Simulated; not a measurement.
# ZrO2 (P2_1/c): band gap by G0W0 on r2SCAN, part 2 of 3

Wanted: the gap of ZrO2 (P2_1/c) with a many-body correction, and the time that it takes.

r2SCAN, then G0W0 on it, plane waves, PAW. Known limits of the many-body steps: finite bands, screening cutoff and k mesh; no spin-orbit coupling in G0W0.

So far. Step 2 (The r2SCAN band structure): Over mesh and path the gap is 4.165 eV, from k = Γ to k = (-0.500, 0.000, 0.000). The least direct gap found is 4.235 eV, at k = (-0.500, 0.000, 0.000).

### Step 3. G0W0 on the 4×4×4 mesh

G0W0 replaces the xc potential by a self-energy built once from the orbitals of the start. Levels are corrected in the window of bands that the input names, at points of the mesh.

This step: G0W0 on r2SCAN, plane waves, PAW.

input.yaml

```yaml
crystal:
  lattice:
    - [5.1487, 0.0, 0.0]
    - [0.0, 5.2023, 0.0]
    - [-0.8477618041, 0.0, 5.2551587544]
  atoms:
    - { symbol: Zr, position: [0.2762, 0.0397, 0.209] }
    - { symbol: Zr, position: [0.7238, 0.5397, 0.291] }
    - { symbol: Zr, position: [0.7238, 0.9603, 0.791] }
    - { symbol: Zr, position: [0.2762, 0.4603, 0.709] }
    - { symbol: O, position: [0.449, 0.7559, 0.4792] }
    - { symbol: O, position: [0.551, 0.2559, 0.0208] }
    - { symbol: O, position: [0.551, 0.2441, 0.5208] }
    - { symbol: O, position: [0.449, 0.7441, 0.9792] }
    - { symbol: O, position: [0.0694, 0.3315, 0.3463] }
    - { symbol: O, position: [0.9306, 0.8315, 0.1537] }
    - { symbol: O, position: [0.9306, 0.6685, 0.6537] }
    - { symbol: O, position: [0.0694, 0.1685, 0.8463] }
kpoints:
  mp_grid: { grid: [4, 4, 4] }
hamiltonian:
  xc: r2scan
scf:
  occupations: { method: fixed }
gw:
  n_empty_bands: 771
  ecut_chi: 180.0
  qp_bands: [v4, c4]
  qp_kpoints: band_edges
  screening: { model: contour_deformation }
```

Started as:

```bash
dft run input.yaml --threads 3 --pin off --max-ram 92160MiB --backend cuda --events-out ev --progress --plain --runs-dir out --devices 1 --max-vram 13GiB
```

Numbers of over 12 decimals in the logs are rounded to 6 here.

Output:

```text
GPUs: using 1 of 1 available (devices: 1).
[...]
GPU FFT provider: cuFFT
GPU libraries: cuBLAS 13.8.2, cuFFT 12.4.0, cuSOLVER 12.3.4
Crystal: 12 atoms, lattice volume = 140.760 Å³
Basis set: ecut = 500 eV, 3617 PW (Γ), exchange–correlation on 160×160×160 points (64 copies of the dense FFT grid, shifted against one another)
Bands: 60, of which v1, the nominal top of the filled ones, is band 48 counted from 1 (47 counted from 0)
Symmetry: 4 space group operations
[...]
k-points: 30 of 64
[...]
GPU buffer pool allocated for 64000 grid points (all kernels)
[...]
SCF iter   1: F=—  HF=-21352.672826 eV  |F-HF|=—  |Δ(HF+E_count)|=         —  Δρ=1.41e-2  dr2=3.38e-1  dr2_τ=7.39e-1  ethr=1.77e-3  ⟨swp⟩=4.8  Hψ=5856  notcnv=0  defer=295
[...]
SCF iter   8: F=-21352.900710 eV  HF=-21352.900710 eV  |F-HF|=1.90e-9  |Δ(HF+E_count)|=   1.27e-7  Δρ=2.76e-6  dr2=9.82e-9  dr2_τ=1.18e-9  ethr=1.04e-10  ⟨swp⟩=9.4  Hψ=6927  notcnv=0
SCF 1 converged in 8 iterations: F = -21352.900710 eV  dr2 = 9.82e-9
[...]
NSCF: frozen V_eff on 30 k-points
the band table was solved once the SCF had ended and its energy, with any forces and stress, was formed, with the checks that follow a solve (6579 applications of the Hamiltonian). They found nothing against the state; the energy, forces and stress were not computed again (output.eigenvalues in the input reference)
[...]
G₀W₀ screening: q 1/30
[... further progress lines ...]
[...]
SCF converged after 8 iterations
Free energy (F): -21352.900710 eV
[...]
Internal energy: -21352.900710 eV  (E = F + TS)
E sigma→0 (E₀):  -21352.900710 eV
Fermi energy:    10.196350 eV
[...]
--- Band table (eV; the first three rows and the last of 30) ---
  k-point 0: bands = [... 44 lower, 9.5841, 9.6806, 9.9702, 10.1964, 14.7237, 15.0982, 15.3453, 15.6362, ... 8 higher]
  k-point 1: bands = [... 44 lower, 9.5595, 9.6099, 9.7998, 9.9595, 14.7839, 15.1073, 15.1230, 15.5481, ... 8 higher]
  k-point 2: bands = [... 44 lower, 9.4151, 9.4151, 9.7296, 9.7296, 14.9362, 14.9362, 15.2580, 15.2580, ... 8 higher]
  k-point 29: bands = [... 44 lower, 9.1780, 9.1780, 9.4928, 9.4928, 14.7822, 14.7822, 15.3296, 15.3296, ... 8 higher]
--- G₀W₀: contour deformation, 6 samples at zero and on the imaginary axis and 1 off it, 64 q-points, 771 empty bands' worth ---
  eigenvalues of the whole cell's RPA ε∞ on this k-mesh (on a slab, of 1 + 4πα/V) = 4.3005, 4.6529, 4.6752; static W/v taken at q = 0 is 0.220162
  bands read: the sum over 819 bands ends inside a degenerate multiplet in 14 slots, whose members it reads at an even weight; the widest, k=2: bands 819 to 820 (counted from 1) at 1/2 each
  gw.qp_kpoints: band_edges: 25 of 30 stored k-points solved, in 1 pass; an edge of the gap read off the rows below is read off those points alone
    valence top: of the k-points left out ik 7 came nearest to being solved in a further pass, in band 48 (counted from 1, as in the quasiparticle table): it holds the edge there only if its correction is more favourable than any solved in that band by at least 0.536 eV; those differ by 0.075 eV
    conduction bottom: of the k-points left out ik 28 came nearest to being solved in a further pass, in band 49 (counted from 1, as in the quasiparticle table): it holds the edge there only if its correction is more favourable than any solved in that band by at least 0.487 eV; those differ by 0.121 eV
    ik  band        ε_KS         Σx   Σc(E_QP)       V_xc       Z   E_QP_lin       E_QP  E_QP is
     0    45      9.5841   -25.7276     4.1811   -21.1010  0.7641     9.1363     9.1386  root
     0    46      9.6806   -26.2839     4.1784   -21.6517  0.7695     9.2246     9.2268  root
     0    47      9.9702   -26.4393     4.2124   -21.7924  0.7688     9.5336     9.5356  root
     0    48     10.1964   -25.7899     4.3094   -21.0587  0.7584     9.7725     9.7746  root
     0    49     14.7237   -10.1510    -5.0961   -15.9700  0.8148    15.4515    15.4466  root
     0    50     15.0982   -10.9634    -5.4566   -17.2618  0.8066    15.9475    15.9400  root
     0    51     15.3453   -11.2256    -5.1453   -17.1955  0.8037    16.1769    16.1698  root
     0    52     15.6362   -11.2288    -5.5369   -17.6393  0.7975    16.5187    16.5098  root
     1    45      9.5595   -25.7676     4.2984   -20.9621  0.7628     9.0492     9.0524  root
     1    46      9.6099   -26.2653     4.2052   -21.6021  0.7688     9.1496     9.1518  root
     1    47      9.7998   -26.2043     4.2368   -21.5183  0.7666     9.3484     9.3506  root
     1    48      9.9595   -25.5101     4.2799   -20.7848  0.7588     9.5117     9.5141  root
     1    49     14.7839   -10.6236    -5.0590   -16.4447  0.8116    15.5515    15.5460  root
     1    50     15.1073   -11.3370    -5.0825   -17.2492  0.8040    15.9440    15.9370  root
     1    51     15.1230   -11.0872    -5.4303   -17.3618  0.8054    15.9748    15.9672  root
     1    52     15.5481   -11.3727    -5.5273   -17.7869  0.7981    16.4441    16.4350  root
     2    45      9.4151   -26.4064     4.2644   -21.6589  0.7694     8.9294     8.9320  root
     2    46      9.4151   -26.4064     4.2644   -21.6589  0.7694     8.9294     8.9320  root
     2    47      9.7296   -25.6845     4.2765   -20.9364  0.7617     9.2554     9.2580  root
     2    48      9.7296   -25.6845     4.2765   -20.9364  0.7617     9.2554     9.2580  root
     2    49     14.9362   -11.3325    -5.0063   -17.1571  0.8056    15.7610    15.7545  root
     2    50     14.9362   -11.3325    -5.0063   -17.1571  0.8056    15.7610    15.7545  root
     2    51     15.2580   -11.1786    -5.4407   -17.4757  0.8031    16.1222    16.1143  root
     2    52     15.2580   -11.1786    -5.4407   -17.4757  0.8031    16.1222    16.1143  root
     3    45      9.3314   -25.4426     4.2078   -20.7601  0.7613     8.8540     8.8567  root
     3    46      9.4376   -25.8998     4.2916   -21.1126  0.7637     8.9391     8.9420  root
     3    47      9.8975   -26.4098     4.2313   -21.7387  0.7682     9.4556     9.4577  root
     3    48      9.9871   -25.6180     4.2891   -20.8878  0.7585     9.5436     9.5459  root
     3    49     15.1171   -11.1693    -5.1093   -17.0907  0.8059    15.9358    15.9291  root
     3    50     15.2249   -11.0592    -5.2784   -17.1595  0.8051    16.0537    16.0467  root
     3    51     15.4125   -11.3185    -5.2547   -17.4167  0.8020    16.2635    16.2560  root
     3    52     15.4748   -11.2434    -5.2565   -17.3413  0.8016    16.3239    16.3162  root
     4    45      9.3967   -25.8737     4.2555   -21.1366  0.7641     8.9124     8.9151  root
     4    46      9.5105   -25.9474     4.2945   -21.1579  0.7638     9.0127     9.0156  root
     4    47      9.7303   -26.0204     4.2556   -21.3095  0.7643     9.2726     9.2750  root
     4    48      9.8662   -25.8223     4.2534   -21.1202  0.7621     9.4153     9.4176  root
     4    49     14.9444   -10.8104    -5.1421   -16.7457  0.8089    15.7439    15.7377  root
     4    50     15.1810   -11.4926    -5.1038   -17.4384  0.8029    16.0302    16.0229  root
     4    51     15.3215   -11.2133    -5.3739   -17.4374  0.8028    16.1795    16.1717  root
     4    52     15.5015   -11.4386    -5.3088   -17.6098  0.8010    16.3719    16.3638  root
[...]
27    49     14.9763   -11.7870    -4.8022   -17.3984  0.8046    15.7917    15.7855  root
    27    50     14.9763   -11.7870    -4.8022   -17.3984  0.8046    15.7917    15.7855  root
    27    51     15.3281   -11.0688    -5.3556   -17.2569  0.8046    16.1679    16.1606  root
    27    52     15.3281   -11.0688    -5.3556   -17.2569  0.8046    16.1679    16.1606  root
    29    45      9.1780   -25.6434     4.1887   -20.9429  0.7662     8.6632     8.6663  root
    29    46      9.1780   -25.6434     4.1887   -20.9429  0.7662     8.6632     8.6663  root
    29    47      9.4928   -25.8936     4.2677   -21.1293  0.7647     8.9932     8.9961  root
    29    48      9.4928   -25.8936     4.2677   -21.1293  0.7647     8.9932     8.9961  root
    29    49     14.7822   -10.9676    -4.9706   -16.7138  0.8086    15.5635    15.5577  root
    29    50     14.7822   -10.9676    -4.9706   -16.7138  0.8086    15.5635    15.5577  root
    29    51     15.3296   -10.9300    -5.2464   -16.9872  0.8067    16.1472    16.1404  root
    29    52     15.3296   -10.9300    -5.2464   -16.9872  0.8067    16.1472    16.1404  root
```

Elapsed: 2.9 min, on 1 × NVIDIA H100 80GB HBM3 (shared by 6 runs) with 3 threads of AMD EPYC 7R13 (Zen 3), shared host; peak memory 5.2 GiB.

Numbers from this step:

| Quantity | Value |
| --- | --- |
| bands summed | 819 |
| RPA ε∞ on this mesh (eigenvalues) | 4.300, 4.653, 4.675 |
| plane waves in the screening matrix | 771 |
| q-points in the mesh | 64 |
| G0W0 gap over the corrected points | 5.343 eV |
| k of the valence top | 0, 0, 0 |
| k of the conduction bottom | -0.5, 0, 0 |
| starting gap on the mesh | 4.165 eV |
| Z at the valence top | 0.7584 |
| Z at the conduction bottom | 0.8124 |
| least direct G0W0 gap over the corrected points | 5.422 eV |

Over 25 of 30 irreducible mesh points the G0W0 gap is 5.343 eV, from k = Γ to k = (-0.500, 0.000, 0.000). The r2SCAN gap of this run on the mesh is 4.165 eV. The two states that bound the G0W0 gap lie that far apart at the start, so the correction of the gap is 5.343 − 4.165 = +1.178 eV.

Labels follow the order of the start: v1 is the top filled band, c1 the lowest empty one; levels that stay degenerate share a row, the window can cut a multiplet, doubted levels are not marked in this list, bands outside the window were not corrected, and the list may be a part of the corrected levels. Levels before and after the correction, in eV, zero at the valence-band top of each column:

|  | conduction bottom | valence top |
| --- | --- | --- |
| Kohn-Sham | 4.17 | 0.00 |
| G0W0 | 5.34 | 0.00 |

|  | level | occupation | energy (eV) |
| --- | --- | --- | --- |
| Kohn-Sham | Γ v3 | 2 | -0.516 |
| Kohn-Sham | Γ v2 | 2 | -0.226 |
| Kohn-Sham | Γ v1 | 2 | 0.000 |
| Kohn-Sham | Γ c1 | 0 | 4.527 |
| Kohn-Sham | Γ c2 | 0 | 4.902 |
| Kohn-Sham | Γ c3 | 0 | 5.149 |
| Kohn-Sham | (-0.5 0 0) v3 | 2 | -0.558 |
| Kohn-Sham | (-0.5 0 0) v2 | 2 | -0.423 |
| Kohn-Sham | (-0.5 0 0) v1 | 2 | -0.069 |
| Kohn-Sham | (-0.5 0 0) c1 | 0 | 4.165 |
| Kohn-Sham | (-0.5 0 0) c2 | 0 | 5.051 |
| Kohn-Sham | (-0.5 0 0) c3 | 0 | 5.097 |
| G0W0 | Γ v3 | 2 | -0.548 |
| G0W0 | Γ v2 | 2 | -0.239 |
| G0W0 | Γ v1 | 2 | 0.000 |
| G0W0 | Γ c1 | 0 | 5.672 |
| G0W0 | Γ c2 | 0 | 6.165 |
| G0W0 | Γ c3 | 0 | 6.395 |
| G0W0 | (-0.5 0 0) v3 | 2 | -0.614 |
| G0W0 | (-0.5 0 0) v2 | 2 | -0.456 |
| G0W0 | (-0.5 0 0) v1 | 2 | -0.079 |
| G0W0 | (-0.5 0 0) c1 | 0 | 5.343 |
| G0W0 | (-0.5 0 0) c2 | 0 | 6.310 |
| G0W0 | (-0.5 0 0) c3 | 0 | 6.348 |

The parts of the quasiparticle energy for the two states that bound the G0W0 gap, in eV on the run's own scale (QP = start + Σx + Σc − Vxc, with Σc at the quasiparticle energy):

| edge | k | band | start | Σx | Σc | Vxc | Z | QP |
| --- | --- | --- | --- | --- | --- | --- | --- | --- |
| valence top | Γ | 48 | 10.196 | −25.790 | 4.309 | −21.059 | 0.758 | 9.775 |
| conduction bottom | (-0.500, 0.000, 0.000) | 49 | 14.362 | −10.928 | −4.910 | −16.595 | 0.812 | 15.118 |

(Continued in part 3 of 3.)

[Paths, hosts, dates, memory and timing lines, banners, echoed tables and standing remarks are left out of the program output.]

[Logs are printed without paths, hosts, clocks, repeated set-up lines and the standing remarks that a program may print on its own settings, such as how far it seeks lower states.]

[Runs of the session that timed out or met a known fault of the program may be left out.]

[Cells called generated may have been cut or substituted from an entry of the Crystallography Open Database or the Materials Project.]

[Hosts, paths, dates, database ids (printed as entryN), source tags and the programs' standing remarks are cut or masked in the printed files.]

[Where an RPA ε∞ is given, it is that of the G0W0 mesh and is not shown converged in it. Names of k-points follow the symmetry that the program found, which can be lower than the space group named. Band edges on a path are those of the sampled points; other points can move an edge, and change direct to indirect where valleys lie close.]

[Hybrid gaps are those of their k-mesh and are not shown converged in it.]
